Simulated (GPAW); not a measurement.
# Dielectric function and optical constants of PbS (Galena), part 2 of 2

Wanted: where PbS (Galena) starts to absorb, how strongly, and its refractive index. The cell comes from an older database entry, whose edges can differ from later determinations, mostly by under a per cent.

GPAW 26.7.0; DFT, PBE, plane-wave PAW (GPAW data sets), scalar-relativistic, RPA, optical limit.

So far. Step 2 (Ground state): There is a gap, 0.93 eV on this mesh (points off the mesh can give less), so no carriers' term is needed.

The database entry behind the starting cell differs from later determinations by our own check (about 0.1 % short), so it need not match the best structure at ambient conditions.

## (4) Dielectric function, RPA

Local fields let the induced charge screen the field inside the cell, which as a rule lowers ε, most along directions where the density is uneven.

This step: DFT, PBE, plane-wave PAW (GPAW data sets), scalar-relativistic, RPA, optical limit (GPAW 26.7.0).

Contents of df.py:

```python
from gpaw.response.df import DielectricFunction

df = DielectricFunction('full.gpw', frequencies={'type': 'nonlinear', 'domega0': 0.03, 'omega2': 8},
                        ecut=60,
                        eta=0.1,
                        nbands=37,
                        txt='df.txt')
for direction in ['x']:
    df.get_dielectric_function(xc='RPA', direction=direction, filename=f'df_{direction}.csv')
```

Run with:

```sh
$ OMP_NUM_THREADS=1 python df.py
```

Output:

```text
Using integrator: PointIntegrator
NonLinearFrequencyDescriptor(from 0.000 to 49.845 eV, 465 points)
Nonperiodic BCs:  [False False False]
Using integrator: PointIntegrator
NonLinearFrequencyDescriptor(from 0.000 to 49.845 eV, 465 points)
Nonperiodic BCs:  [False False False]

Calculating chi0 body with:
    Ground state adapter containing:
    Number of spins: 1
    Number of kpoints: 1000
    Number of irreducible kpoints: 47
    Number of completely occupied states: 10
    Number of partially occupied states: 10

    Linear response parametrization:
    q_c: [0.0, 0.0, 0.0]
    Number of frequency points: 465
    Planewave cutoff: 60.0
    Number of bands: 37
    Number of planewaves: 59
    Broadening (eta): 0.1

Integrating chi0 body.

Symmetries of q_c:
    Direct symmetries (Uq -> q): 48
    Indirect symmetries (TUq -> q): 0
In total 48 allowed symmetries.

47 groups of equivalent kpoints. 95.3% reduction.

Integral kind: spectral function

Calculating chi0 optical extensions with:
    Ground state adapter containing:
    Number of spins: 1
    Number of kpoints: 1000
    Number of irreducible kpoints: 47
    Number of completely occupied states: 10
    Number of partially occupied states: 10

    Linear response parametrization:
    Number of frequency points: 465
    Planewave cutoff: 60.0
    Number of bands: 37
    Number of planewaves: 59
    Broadening (eta): 0.1
Integrating chi0 head and wings.

Symmetries of q_c:
    Direct symmetries (Uq -> q): 48
    Indirect symmetries (TUq -> q): 0
In total 48 allowed symmetries.

47 groups of equivalent kpoints. 95.3% reduction.

Integral kind: spectral function wings
```

Elapsed: 12 s, on 1 thread of Arm Neoverse V1, shared host; peak memory 0.3 GiB.

This step gave:

- electronic dielectric constant ε∞, mean over x, y and z (by symmetry where fewer were run): 20.95

Some rows of df_x.csv (energy; Re and Im without local fields; Re and Im with them):

```text
0.000000, 22.412907, 0.000000, 20.954873, 0.000000
0.555532, 15.635258, 1.571632, 14.204457, 1.540146
1.143969, 22.419343, 3.861471, 20.630544, 3.603090
1.768324, 22.266676, 8.431803, 20.289474, 7.845881
2.431988, 29.061217, 20.220774, 25.997085, 17.528417
3.138794, -8.387088, 20.820504, -8.055614, 20.260137
3.893091, -6.808183, 25.047225, -3.928943, 23.204819
4.699832, -5.048490, 5.822863, -5.027225, 5.238297
5.564682, -2.754114, 4.345101, -2.865602, 3.919699
6.494155, -1.380042, 2.744111, -1.736923, 2.394016
7.495775, -1.101910, 2.832429, -1.323579, 2.307818
8.578281, -0.892832, 3.931059, -0.430728, 2.692616
9.751884, -1.419411, 2.704269, -0.656329, 2.048079
11.028587, -0.617585, 1.941398, -0.140880, 1.186277
12.422601, -1.049735, 1.279397, -0.258843, 1.281958
13.950874, -0.599758, 0.525247, -0.417867, 0.646378
15.633783, -0.073476, 0.332496, 0.110929, 0.372470
17.496047, 0.408979, 0.287379, 0.578778, 0.319921
19.567954, 0.412246, 0.658226, 0.553578, 0.694373
```

The Im ε, E ∥ x has structure finer than the step of the table below, so its rows give means over 0.5 eV, whole bins alone (the curve runs from 0 to 21.9 eV). Peaks (eV: height): 0.30: 8.84, 2.78: 37.0, 3.89: 23.2.

Sum at mesh points, not converged in k; values under the direct gap are tails of Lorentzian lines. Im ε, E ∥ x against photon energy; means over each step:

```csv
photon energy (eV),"Im ε, E ∥ x"
0.5,3.60
1.0,2.39
1.5,5.72
2.0,11.2
2.5,23.0
3.0,26.3
3.5,14.5
4.0,17.0
4.5,6.01
5.0,4.88
5.5,4.14
6.0,3.15
6.5,2.44
7.0,2.52
7.5,2.41
8.0,1.80
8.5,2.48
9.0,2.10
9.5,1.92
10.0,1.63
10.5,1.59
11.0,1.32
11.5,1.25
12.0,1.25
12.5,1.31
13.0,1.35
13.5,0.839
14.0,0.613
14.5,0.543
15.0,0.449
15.5,0.403
16.0,0.367
16.5,0.313
17.0,0.291
17.5,0.319
18.0,0.417
18.5,0.573
19.0,0.708
19.5,0.682
20.0,0.581
20.5,0.535
21.0,0.607
21.5,0.549
```

The reflectivity at normal incidence, E ∥ x has structure finer than the step of the table below, so its rows give means over 0.5 eV, whole bins alone (the curve runs from 0 to 21.9 eV). Peaks (eV: height): 3.10: 62.7, 4.16: 73.3, 5.37: 55.7, 9.89: 32.7, 10.81: 33.8, 11.56: 30.0, 13.17: 39.2.

Sum at mesh points, not converged in k. Reflectivity at normal incidence, E ∥ x against photon energy; means over each step:

```csv
photon energy (eV),"reflectivity at normal incidence, E ∥ x (%)"
0.5,35.8
1.0,39.1
1.5,40.4
2.0,44.9
2.5,52.0
3.0,60.6
3.5,48.9
4.0,64.5
4.5,64.9
5.0,52.5
5.5,51.3
6.0,51.4
6.5,42.2
7.0,33.6
7.5,36.5
8.0,28.8
8.5,25.7
9.0,29.4
9.5,28.0
10.0,30.6
10.5,25.4
11.0,25.0
11.5,27.0
12.0,18.3
12.5,21.8
13.0,28.0
13.5,32.6
14.0,34.4
14.5,25.2
15.0,22.3
15.5,17.1
16.0,12.6
16.5,8.87
17.0,5.32
17.5,2.84
18.0,2.32
18.5,3.08
19.0,4.97
19.5,5.96
20.0,7.47
20.5,5.33
21.0,6.16
21.5,9.53
```

The loss function −Im 1/ε at q → 0, E ∥ x has structure finer than the step of the table below, so its rows give means over 1 eV, whole bins alone (the curve runs from 0 to 21.9 eV). Peaks (eV: height): 11.7: 0.969, 15.6: 2.47, 19.9: 1.34.

Sum at mesh points, not converged in k; values under the direct gap are tails of Lorentzian lines. Loss function −Im 1/ε at q → 0, E ∥ x against energy loss; means over each step:

energy loss (eV), loss function −Im 1/ε at q → 0, E ∥ x and a bar:
```
        1       0.01 
        2       0.02 
        3       0.04 
        4       0.05 #
        5       0.12 ##
        6       0.19 ###
        7       0.32 ####
        8       0.44 ######
        9       0.43 ######
       10       0.55 ########
       11       0.64 #########
       12       0.80 ###########
       13       0.73 ##########
       14       1.30 ##################
       15       2.13 ##############################
       16       2.14 ##############################
       17       1.16 ################
       18       0.68 #########
       19       0.83 ############
       20       1.11 ###############
       21       1.12 ################
```

The Im ε, E ∥ x has structure finer than the step of the table below, so its rows give means over 0.5 eV, whole bins alone (the curve runs from 0 to 21.9 eV). Peaks (eV: height): without local fields 0.30: 8.96, 2.74: 41.0, 3.85: 25.4; with local fields 0.30: 8.84, 2.78: 37.0, 3.89: 23.2.

Sum at mesh points, not converged in k; values under the direct gap are tails of Lorentzian lines. The Im ε, E ∥ x by photon energy; means over each step:

```
photon energy (eV)  without local fields  with local fields
               0.5                  3.65               3.60
               1.0                  2.55               2.39
               1.5                  6.12               5.72
               2.0                  12.2               11.2
               2.5                  26.1               23.0
               3.0                  27.8               26.3
               3.5                  16.1               14.5
               4.0                  17.8               17.0
               4.5                  6.29               6.01
               5.0                  5.40               4.88
               5.5                  4.47               4.14
               6.0                  3.37               3.15
               6.5                  2.83               2.44
               7.0                  3.16               2.52
               7.5                  3.02               2.41
               8.0                  2.65               1.80
               8.5                  3.70               2.48
               9.0                  2.99               2.10
               9.5                  2.83               1.92
              10.0                  2.21               1.63
              10.5                  2.22               1.59
              11.0                  1.85               1.32
              11.5                  1.48               1.25
              12.0                  1.61               1.25
              12.5                  1.24               1.31
              13.0                 0.840               1.35
              13.5                 0.674              0.839
              14.0                 0.514              0.613
              14.5                 0.511              0.543
              15.0                 0.426              0.449
              15.5                 0.369              0.403
              16.0                 0.347              0.367
              16.5                 0.315              0.313
              17.0                 0.251              0.291
              17.5                 0.293              0.319
              18.0                 0.409              0.417
              18.5                 0.542              0.573
              19.0                 0.599              0.708
              19.5                 0.593              0.682
              20.0                 0.463              0.581
              20.5                 0.543              0.535
              21.0                 0.592              0.607
              21.5                 0.383              0.549
```

At chosen wavelengths:

```
wavelength (nm)     n      k  R (%)     1/α
            800  4.53  0.475   41.2  134 nm
            532  4.78  1.331   45.7   32 nm
            450  4.93  3.752   60.0  9.5 nm
            405  3.27  3.963   61.5  8.1 nm
            365  2.61  2.506   46.0   12 nm
            308  2.27  4.202   68.0  5.8 nm
            248  1.17  2.058   47.8  9.6 nm
```

Below the direct gap, k and the depth come from the tails of the Lorentzian lines, not from transitions.

## (5) Summary of results

| Quantity | Value |
| --- | --- |
| electronic dielectric constant ε∞, mean over x, y and z (by symmetry where fewer were run) (RPA) | 21.0 |

What this shows: At this level (PBE, RPA) PbS has ε∞ = 21.0 and n = 4.06 at 1550 nm. On the mesh the gap is 0.31 eV and the least direct gap 0.31 eV. Local fields change the static value along x from 22.41 to 20.95 (-7 %). Excitons and phonon-assisted transitions are missing; PBE gaps are as a rule too small, which pulls the onset down and ε∞ up, while the missing spin-orbit coupling works the other way with such heavy atoms. Spin-orbit coupling is left out although heavy atoms are present. The sum runs over mesh points 0.18 Å⁻¹ apart with no interpolation, so peaks are partly noise of the mesh; over so small a direct gap single mesh points weigh heavily, so ε∞, n and their changes from run to run can be far off.

[Machine, clock and banner lines and Python warnings are left out of the logs.]

[Logs are printed without paths, hosts, clocks, repeated set-up lines and the standing remarks that a program may print on its own settings, such as how far it seeks lower states.]

[Hosts, paths, dates, database ids (printed as entryN), source tags and the programs' standing remarks are cut or masked in the printed files.]
